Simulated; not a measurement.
## BaZrO3 (Pm-3m): G0W0 under other settings

A base run on BaZrO3 (Pm-3m), then changed inputs.

Main program and level: unnamed code; G0W0 on PBE, plane waves, PAW.

## (1) Starting point

It takes space group Pm-3m (No. 221, cubic). Conventional cell: a = 4.191 Å, b = 4.191 Å, c = 4.191 Å, α = 90.00°, β = 90.00°, γ = 90.00°. Ba has 12 O at 2.96 Å nearest. Nearest to Zr lie 6 O at 2.10 Å. O has 2 Zr at 2.10 Å and 4 Ba at 2.96 Å nearest. Farther neighbours and most contacts between anions are not listed.

The cell and positions come from the Crystallography Open Database and are kept as given unless a step says otherwise. Spin-orbit coupling is left out unless a step names it. The default PAW set here is soft_2. Its files were made with PBE.

## (2) The base run: 4×4×4 mesh, 219 empty bands, screening to 120 eV

Now the one-shot GW correction: screening in the RPA, then the self-energy of the levels asked for.

Input file input.yaml:

```yaml
crystal:
  lattice:
    - [4.19134, 0.0, 0.0]
    - [0.0, 4.19134, 0.0]
    - [0.0, 0.0, 4.19134]
  atoms:
    - { symbol: Ba, position: [0.0, 0.0, 0.0] }
    - { symbol: Zr, position: [0.5, 0.5, 0.5] }
    - { symbol: O, position: [0.0, 0.5, 0.5] }
    - { symbol: O, position: [0.5, 0.0, 0.5] }
    - { symbol: O, position: [0.5, 0.5, 0.0] }
kpoints:
  mp_grid: { grid: [4, 4, 4] }
hamiltonian:
  xc: pbe
scf:
  occupations: { method: fixed }
gw:
  n_empty_bands: 219
  ecut_chi: 120
  qp_bands: [v2, c2]
  qp_kpoints: band_edges
  screening: { model: contour_deformation }
```

Started as:

```console
$ dft run input.yaml --threads 3 --pin off --max-ram 64512MiB --backend cuda --events-out ev --progress --plain --runs-dir out --devices 1 --max-vram 24GiB  # rebuilt from the run's record
```

Numbers of over 12 decimals in the logs are rounded to 6 here.

What it wrote:

```text
GPUs: using 1 of 1 available (devices: 1).
Engine: dft, x86_64-unknown-linux-gnu
Pseudopotentials: kind: paw
Pseudopotential: Ba, paw, valence charge 10, recommended cutoff 420 eV (normal), Ba.paw
Pseudopotential: Zr, paw, valence charge 12, recommended cutoff 420 eV (normal), Zr.paw
Pseudopotential: O, paw, valence charge 6, recommended cutoff 420 eV (normal), O.paw
Functional definition: PBE
  parameter kappa = 0.804
  parameter beta = 0.066725
  exchange = pbe_x(kappa = kappa, mu = beta*pi^2/3)
  correlation = pbe_c(beta = beta)
device memory: the entry about to start is reckoned to put 0.6 GiB on a device that reports 66.7 GiB free (of which the cap on the GPU budget leaves the run 24.0 GiB)
GPU FFT provider: cuFFT
GPU libraries: cuBLAS 13.8.2, cuFFT 12.4.0, cuSOLVER 12.3.4
Crystal: 5 atoms, lattice volume = 73.631 Å³
Basis set: ecut = 420 eV, 1419 PW (Γ)
Bands: 25, of which v1, the nominal top of the filled ones, is band 20 counted from 1 (19 counted from 0)
Symmetry: 48 space group operations
Space group: Pm-3m (ITA 221), of the structure as read, at distance tolerance 4.2e-5 Å
k-points: 10 of 64
Non-local potential: Ba, projectors of the file, l = 0: 3, l = 1: 2, l = 2: 2, l = 3: 2
Non-local potential: Zr, projectors of the file, l = 0: 3, l = 1: 2, l = 2: 2, l = 3: 2
Non-local potential: O, projectors of the file, l = 0: 2, l = 1: 2, l = 2: 1
PAW form: soft (Blöchl's): semilocal exchange-correlation on the pseudo side does not see the compensation charge
PAW one-centre angular grid: Ba, 194 points (default); XC on 64 Gauss nodes
PAW one-centre angular grid: Zr, 590 points (default); XC on 64 Gauss nodes
PAW one-centre angular grid: O, 110 points (default); XC on 64 Gauss nodes
Initial density: superposition of atomic densities (neutral atoms: chi_scale 0, normalization atom), corrected by the library's trained network
Initial wavefunctions: pseudopotential atomic-orbital guess
GPU buffer pool allocated for 27000 grid points (all kernels)
GPU transforms: local potential and band sums: pruned to the plane-wave sphere, on 30×30×30
Functional: x = pbe(κ = 0.804, μ = 0.219515), c = pbe(β = 0.066725)
SCF iter   1: F=—  HF=-11844.660327 eV  |F-HF|=—  |Δ(HF+E_count)|=         —  Δρ=6.78e-4  dr2=9.52e-5  ethr=1.77e-3  ⟨swp⟩=4.1  Hψ=1090  notcnv=0  defer=22
preconditioner: auto → Resta (q_TF=auto, 2.464 Å⁻¹)  ε∞=3.7  [insulator: Δε(μ)=3.227 eV  Ē_g=16.153 eV  n_scr=18 (ndim 8)  ℏωp=26.7 eV  f_vac=0.000  ε∞_Penn≈3.7]
SCF iter   2: F=—  HF=-11844.660562 eV  |F-HF|=—  |Δ(HF+E_count)|=   2.36e-4  Δρ=4.15e-4  dr2=5.18e-5  ethr=2.38e-7  ⟨swp⟩=3.0  Hψ=618  notcnv=0  defer=26
SCF iter   3: F=—  HF=-11844.660684 eV  |F-HF|=—  |Δ(HF+E_count)|=   1.21e-4  Δρ=2.40e-4  dr2=2.74e-5  ethr=1.29e-7  ⟨swp⟩=2.0  Hψ=390  notcnv=0  defer=27
[...]
E_xc         = -556.321668
  E_vxc        = -615.808301  (∫ρ·V_xc dr)
  E_paw        = -8652.427179  (= ΣΔE_a)
  E_vpaw       = -221.060337  (= ΣTr[D̂ρ^β])
  E_aug_tail   = 0.007366  (compensation charges beyond the density's cutoff)
  E_ewald      = -2693.776990
  E_smearing   = -0.000000  (= −TS)
  E_closure    = -0.000000  (closes the sum)
  Σ components = -11844.660692   (vs F -11844.660692, Δ=0.00e0)
--- Band table (eV; the first three rows and the last of 10) ---
  k-point 0: bands = [... 16 lower, 8.8343, 9.6370, 9.6370, 9.6370, 13.0668, 13.0668, 13.0668, 14.5816, ... 1 higher]
  k-point 1: bands = [... 16 lower, 8.4886, 8.5865, 9.4899, 9.4899, 13.2353, 14.2512, 14.2512, 15.4179, ... 1 higher]
  k-point 2: bands = [... 16 lower, 8.1127, 8.1947, 9.4072, 9.4072, 13.4330, 15.5478, 15.5478, 16.3475, ... 1 higher]
  k-point 9: bands = [... 16 lower, 7.3392, 9.8328, 9.8328, 9.8328, 15.9012, 15.9012, 15.9012, 16.8255, ... 1 higher]
--- G₀W₀: contour deformation, 6 samples at zero and on the imaginary axis and 1 off it, 64 q-points, 219 empty bands' worth ---
  eigenvalues of the whole cell's RPA ε∞ on this k-mesh (on a slab, of 1 + 4πα/V) = 4.7474, 4.7474, 4.7474; static W/v taken at q = 0 is 0.210643
  bands read: the sum over 239 bands ends inside a degenerate multiplet in 1 slot, whose members it reads at an even weight; the widest, k=6: bands 239 to 240 (counted from 1) at 1/2 each
  gw.qp_kpoints: band_edges: 8 of 10 stored k-points solved, in 1 pass; an edge of the gap read off the rows below is read off those points alone
    valence top: of the k-points left out ik 3 came nearest to being solved in a further pass, in band 19 (counted from 1, as in the quasiparticle table): it holds the edge there only if its correction is more favourable than any solved in that band by at least 0.548 eV; those differ by 0.133 eV
    conduction bottom: of the k-points left out ik 3 came nearest to being solved in a further pass, in band 21 (counted from 1, as in the quasiparticle table): it holds the edge there only if its correction is more favourable than any solved in that band by at least 1.128 eV; those differ by 0.455 eV
    ik  band        ε_KS         Σx   Σc(E_QP)       V_xc       Z   E_QP_lin       E_QP  E_QP is
     0    19      9.6370   -26.4403     4.6318   -21.2626  0.7536     9.0871     9.0910  root
     0    20      9.6370   -26.4403     4.6318   -21.2626  0.7536     9.0871     9.0910  root
     0    21     13.0668    -9.5629    -4.7423   -15.1695  0.8131    13.9384    13.9311  root
     0    22     13.0668    -9.5629    -4.7423   -15.1695  0.8131    13.9384    13.9311  root
     1    19      9.4899   -26.4630     4.6543   -21.2396  0.7542     8.9165     8.9208  root
     1    20      9.4899   -26.4630     4.6543   -21.2396  0.7542     8.9165     8.9208  root
     1    21     13.2353    -9.7662    -4.8435   -15.5204  0.8106    14.1545    14.1460  root
     1    22     14.2512   -11.1355    -4.7778   -16.9231  0.7956    15.2729    15.2609  root
[...]
9    19      9.8328   -25.4957     4.5535   -20.4220  0.7463     9.3089     9.3125  root
     9    20      9.8328   -25.4957     4.5535   -20.4220  0.7463     9.3089     9.3125  root
     9    21     15.9012    -7.5861    -4.3619   -12.6896  0.8276    16.6481    16.6428  root
     9    22     15.9012    -7.5861    -4.3619   -12.6896  0.8276    16.6481    16.6428  root
[key lines of the parts left out:]
SCF converged after 6 iterations
Free energy (F): -11844.660692 eV
Fermi energy:    9.832809 eV
```

Wall time 14 s (1 × NVIDIA H100 80GB HBM3 (shared by 3 runs) with 3 threads of AMD EPYC 7R13 (Zen 3), shared host); peak memory 1.2 GiB.

The column dr2 measures how far the density is from self-consistency, as an energy; F and HF (Harris–Foulkes) agree once it is small.

Numbers from this step:

```yaml
bands_summed: 239
rpa_eps_infinity_on_this_mesh_eigenvalues: 4.747, 4.747, 4.747
plane_waves_in_the_screening_matrix: 251
q_points_in_the_mesh: 64
g0w0_gap_on_the_mesh: 4.619 eV
k_of_the_valence_top: -0.5, -0.5, -0.5
k_of_the_conduction_bottom: 0, 0, 0
starting_gap_on_the_mesh: 3.234 eV
z_at_the_valence_top: 0.7463
z_at_the_conduction_bottom: 0.8131
least_direct_g0w0_gap_on_the_computed_points: 4.840 eV
```

The gap on the mesh goes from 3.23 eV to 4.62 eV, a correction of +1.38 eV. Between the two edge states, bare exchange in place of the xc potential would open the gap by 10.68 eV, and correlation takes back 9.30 eV.

## (3) Variant: wider window of levels

Changes to input.yaml since step 2:

```diff
@@ -18,6 +18,6 @@
 gw:
-  n_empty_bands: 219
-  ecut_chi: 120
-  qp_bands: [v2, c2]
-  qp_kpoints: band_edges
+  n_empty_bands: 167
+  ecut_chi: 100
+  qp_bands: [v6, c6]
+  qp_kpoints: [[0, 0, 0]]
   screening: { model: contour_deformation }
```

What it wrote:

```text
GPUs: using 1 of 1 available (devices: 1).
[...]
GPU FFT provider: cuFFT
GPU libraries: cuBLAS 13.8.2, cuFFT 12.4.0, cuSOLVER 12.3.4
Crystal: 5 atoms, lattice volume = 73.631 Å³
Basis set: ecut = 420 eV, 1419 PW (Γ)
Bands: 25, of which v1, the nominal top of the filled ones, is band 20 counted from 1 (19 counted from 0)
Symmetry: 48 space group operations
[...]
k-points: 10 of 64
[...]
GPU buffer pool allocated for 27000 grid points (all kernels)
[...]
SCF iter   1: F=—  HF=-11844.660327 eV  |F-HF|=—  |Δ(HF+E_count)|=         —  Δρ=6.78e-4  dr2=9.52e-5  ethr=1.77e-3  ⟨swp⟩=4.1  Hψ=1090  notcnv=0  defer=22
[...]
SCF iter   6: F=-11844.660692 eV  HF=-11844.660692 eV  |F-HF|=4.03e-9  |Δ(HF+E_count)|=   1.68e-8  Δρ=2.87e-6  dr2=6.47e-9  ethr=2.50e-10  ⟨swp⟩=9.0  Hψ=1066  notcnv=0
SCF 1 converged in 6 iterations: F = -11844.660692 eV  dr2 = 6.47e-9
[...]
NSCF: frozen V_eff on 10 k-points, pencils in batches of 32, up to order 100
[...]
NSCF: frozen V_eff on 10 k-points
G₀W₀ screening: q 1/10
[... further progress lines ...]
SCF converged after 6 iterations
Free energy (F): -11844.660692 eV
[...]
Internal energy: -11844.660692 eV  (E = F + TS)
E sigma→0 (E₀):  -11844.660692 eV
Fermi energy:    9.832809 eV
[...]
--- Band table (eV; the first three rows and the last of 10) ---
  k-point 0: bands = [... 16 lower, 8.8343, 9.6370, 9.6370, 9.6370, 13.0668, 13.0668, 13.0668, 14.5816, ... 1 higher]
  k-point 1: bands = [... 16 lower, 8.4886, 8.5865, 9.4899, 9.4899, 13.2353, 14.2512, 14.2512, 15.4179, ... 1 higher]
  k-point 2: bands = [... 16 lower, 8.1127, 8.1947, 9.4072, 9.4072, 13.4330, 15.5478, 15.5478, 16.3475, ... 1 higher]
  k-point 9: bands = [... 16 lower, 7.3392, 9.8328, 9.8328, 9.8328, 15.9012, 15.9012, 15.9012, 16.8255, ... 1 higher]
[...]
0    15      8.8343   -24.3611     4.6971   -19.0923  0.7429     8.2575     8.2626  root
     0    16      8.8343   -24.3611     4.6971   -19.0923  0.7429     8.2575     8.2626  root
     0    17      8.8343   -24.3611     4.6971   -19.0923  0.7429     8.2575     8.2626  root
     0    18      9.6370   -26.4403     4.7252   -21.2626  0.7552     9.1817     9.1844  root
     0    19      9.6370   -26.4403     4.7252   -21.2626  0.7552     9.1817     9.1844  root
     0    20      9.6370   -26.4403     4.7252   -21.2626  0.7552     9.1817     9.1844  root
     0    21     13.0668    -9.5629    -4.6778   -15.1695  0.8137    14.0042    13.9957  root
     0    22     13.0668    -9.5629    -4.6778   -15.1695  0.8137    14.0042    13.9957  root
     0    23     13.0668    -9.5629    -4.6778   -15.1695  0.8137    14.0042    13.9957  root
     0    24     14.5816    -6.2865    -4.1375   -11.0222  0.8357    15.1829    15.1798  root
     0    25     14.5816    -6.2865    -4.1375   -11.0222  0.8357    15.1829    15.1798  root
     0    26     15.8117    -7.8325    -4.2898   -12.7684  0.8307    16.4615    16.4578  root
```

It took 8.7 s on 1 × NVIDIA H100 80GB HBM3 (shared by 3 runs) with 3 threads; peak memory 1.1 GiB; 8.6 s of CPU time.

Absolute levels on the run's own zero. QP, by row:

```
k index  band  KS (eV)  Sigma_x (eV)  Sigma_c (eV)  Vxc (eV)       Z  QP linearised (eV)  QP (eV)  source  doubts
      0    15    8.834        -24.36         4.697    -19.09  0.7429               8.258    8.263    root        
      0    16    8.834        -24.36         4.697    -19.09  0.7429               8.258    8.263    root        
      0    17    8.834        -24.36         4.697    -19.09  0.7429               8.258    8.263    root        
      0    18    9.637        -26.44         4.725    -21.26  0.7552               9.182    9.184    root        
      0    19    9.637        -26.44         4.725    -21.26  0.7552               9.182    9.184    root        
      0    20    9.637        -26.44         4.725    -21.26  0.7552               9.182    9.184    root        
      0    21    13.07        -9.563        -4.678    -15.17  0.8137                  14       14    root        
      0    22    13.07        -9.563        -4.678    -15.17  0.8137                  14       14    root        
      0    23    13.07        -9.563        -4.678    -15.17  0.8137                  14       14    root        
      0    24    14.58        -6.287        -4.138    -11.02  0.8357               15.18    15.18    root        
      0    25    14.58        -6.287        -4.138    -11.02  0.8357               15.18    15.18    root        
      0    26    15.81        -7.832         -4.29    -12.77  0.8307               16.46    16.46    root
```

Against the base:

```
              setting        base      variant
          empty bands         219          167
screening cutoff (eV)         120          100
         levels asked    v2 to c2     v6 to c6
         points asked  band edges  [[0, 0, 0]]
```

## (4) Variant: all filled levels at the zone centre

Changes to input.yaml since step 3:

```diff
@@ -20,3 +20,3 @@
   ecut_chi: 100
-  qp_bands: [v6, c6]
+  qp_bands: [lowest, c2]
   qp_kpoints: [[0, 0, 0]]
```

What it wrote:

```text
GPUs: using 1 of 1 available (devices: 1).
[...]
GPU FFT provider: cuFFT
GPU libraries: cuBLAS 13.8.2, cuFFT 12.4.0, cuSOLVER 12.3.4
Crystal: 5 atoms, lattice volume = 73.631 Å³
Basis set: ecut = 420 eV, 1419 PW (Γ)
Bands: 25, of which v1, the nominal top of the filled ones, is band 20 counted from 1 (19 counted from 0)
Symmetry: 48 space group operations
[...]
k-points: 10 of 64
[...]
GPU buffer pool allocated for 27000 grid points (all kernels)
[...]
SCF iter   1: F=—  HF=-11844.660327 eV  |F-HF|=—  |Δ(HF+E_count)|=         —  Δρ=6.78e-4  dr2=9.52e-5  ethr=1.77e-3  ⟨swp⟩=4.1  Hψ=1090  notcnv=0  defer=22
[...]
SCF iter   6: F=-11844.660692 eV  HF=-11844.660692 eV  |F-HF|=4.03e-9  |Δ(HF+E_count)|=   1.68e-8  Δρ=2.87e-6  dr2=6.47e-9  ethr=2.50e-10  ⟨swp⟩=9.0  Hψ=1066  notcnv=0
SCF 1 converged in 6 iterations: F = -11844.660692 eV  dr2 = 6.47e-9
[...]
G₀W₀ screening: q 1/10
[... further progress lines ...]
SCF converged after 6 iterations
Free energy (F): -11844.660692 eV
[...]
Internal energy: -11844.660692 eV  (E = F + TS)
E sigma→0 (E₀):  -11844.660692 eV
Fermi energy:    9.832809 eV
[...]
--- Band table (eV; the first three rows and the last of 10) ---
  k-point 0: bands = [... 16 lower, 8.8343, 9.6370, 9.6370, 9.6370, 13.0668, 13.0668, 13.0668, 14.5816, ... 1 higher]
  k-point 1: bands = [... 16 lower, 8.4886, 8.5865, 9.4899, 9.4899, 13.2353, 14.2512, 14.2512, 15.4179, ... 1 higher]
  k-point 2: bands = [... 16 lower, 8.1127, 8.1947, 9.4072, 9.4072, 13.4330, 15.5478, 15.5478, 16.3475, ... 1 higher]
  k-point 9: bands = [... 16 lower, 7.3392, 9.8328, 9.8328, 9.8328, 15.9012, 15.9012, 15.9012, 16.8255, ... 1 higher]
[...]
0     1    -37.1563   -41.8991    12.4266   -28.2079  0.7351   -38.3932   -38.4208  root
     0     2    -15.3413   -30.9059     8.5065   -21.5898  0.6792   -16.1983   -16.1509  root
     0     3    -15.3212   -33.3521     7.0322   -24.9345  0.7361   -16.7262   -16.7066  root
     0     4    -15.3212   -33.3521     7.0322   -24.9345  0.7361   -16.7262   -16.7066  root
     0     5    -15.3212   -33.3521     7.0322   -24.9345  0.7361   -16.7262   -16.7066  root
     0     6     -6.5042   -32.9763    10.2158   -21.5237  0.6429    -7.7980    -7.7410  root
     0     7     -6.2292   -33.2572    10.2448   -21.7896  0.6303    -7.4825    -7.4520  root
     0     8     -6.2292   -33.2572    10.2448   -21.7896  0.6303    -7.4825    -7.4520  root
[...]
0    19      9.6370   -26.4403     4.7252   -21.2626  0.7552     9.1817     9.1844  root
     0    20      9.6370   -26.4403     4.7252   -21.2626  0.7552     9.1817     9.1844  root
     0    21     13.0668    -9.5629    -4.6778   -15.1695  0.8137    14.0042    13.9957  root
     0    22     13.0668    -9.5629    -4.6778   -15.1695  0.8137    14.0042    13.9957  root
```

Run time: 9.6 s. Hardware: 1 × NVIDIA H100 80GB HBM3 (shared by 3 runs) with 3 threads; peak memory 1.1 GiB; 13 s of CPU time.

Absolute levels on the run's own zero. QP, by row:

```
k index  band  KS (eV)  Sigma_x (eV)  Sigma_c (eV)  Vxc (eV)       Z  QP linearised (eV)  QP (eV)  source  doubts
      0     1   -37.16         -41.9         12.43    -28.21  0.7351              -38.39   -38.42    root        
      0     2   -15.34        -30.91         8.507    -21.59  0.6792               -16.2   -16.15    root        
      0     3   -15.32        -33.35         7.032    -24.93  0.7361              -16.73   -16.71    root        
      0     4   -15.32        -33.35         7.032    -24.93  0.7361              -16.73   -16.71    root        
      0     5   -15.32        -33.35         7.032    -24.93  0.7361              -16.73   -16.71    root        
      0     6   -6.504        -32.98         10.22    -21.52  0.6429              -7.798   -7.741    root        
      0     7   -6.229        -33.26         10.24    -21.79  0.6303              -7.482   -7.452    root        
      0     8   -6.229        -33.26         10.24    -21.79  0.6303              -7.482   -7.452    root        
      0     9  -0.4877         -23.6         3.797    -18.34   0.795              -1.988   -1.957    root        
      0    10  -0.4877         -23.6         3.797    -18.34   0.795              -1.988   -1.957    root        
      0    11  -0.4877         -23.6         3.797    -18.34   0.795              -1.988   -1.957    root        
      0    12    8.405        -25.28         4.771    -19.84  0.7494               7.735    7.742    root        
      0    13    8.405        -25.28         4.771    -19.84  0.7494               7.735    7.742    root        
      0    14    8.405        -25.28         4.771    -19.84  0.7494               7.735    7.742    root        
      0    15    8.834        -24.36         4.697    -19.09  0.7429               8.258    8.263    root        
      0    16    8.834        -24.36         4.697    -19.09  0.7429               8.258    8.263    root        
      0    17    8.834        -24.36         4.697    -19.09  0.7429               8.258    8.263    root        
      0    18    9.637        -26.44         4.725    -21.26  0.7552               9.182    9.184    root        
      0    19    9.637        -26.44         4.725    -21.26  0.7552               9.182    9.184    root        
      0    20    9.637        -26.44         4.725    -21.26  0.7552               9.182    9.184    root        
      0    21    13.07        -9.563        -4.678    -15.17  0.8137                  14       14    root        
      0    22    13.07        -9.563        -4.678    -15.17  0.8137                  14       14    root
```

Against the base:

```
              setting        base       variant
          empty bands         219           167
screening cutoff (eV)         120           100
         levels asked    v2 to c2  lowest to c2
         points asked  band edges   [[0, 0, 0]]
```

## (5) Summary of results

| Item | Value |
| --- | --- |
| base | 4.62 eV, 14 s |
| wider window of levels | direct gap at the listed points 4.81 eV, 8.7 s |
| all filled levels at the zone centre | direct gap at the listed points 4.81 eV, 9.6 s |

Wider window of levels: only the listed points were computed; the least direct gap there is 4.81 eV, with empty bands, screening cutoff, levels asked and points asked changed against the base. All filled levels at the zone centre: only the listed points were computed; the least direct gap there is 4.81 eV, with empty bands, screening cutoff, levels asked and points asked changed against the base. All runs here use a coarse mesh and modest cutoffs; they test settings and are not final values. The 4×4×4 mesh is coarse for this cell (its supercell is 17 Å along the shortest edge). The RPA ε∞ on it, from the PBE start, is 4.75; such meshes misread the long-range screening, most where the gap is narrow. This is the ideal cubic cell; many perovskites, halides above all, are cubic only on average, and local tilts or off-centring can widen the gap. The many-body steps are scalar-relativistic: spin-orbit coupling is not in them.

[Paths, hosts, dates, memory and timing lines, banners, echoed tables and standing remarks are left out of the program output.]

[Logs are printed without paths, hosts, clocks, repeated set-up lines and the standing remarks that a program may print on its own settings, such as how far it seeks lower states.]

[Runs of the session that timed out or met a known fault of the program may be left out.]

[Cells called generated may have been cut or substituted from an entry of the Crystallography Open Database or the Materials Project.]

[Hosts, paths, dates, database ids (printed as entryN), source tags and the programs' standing remarks are cut or masked in the printed files.]
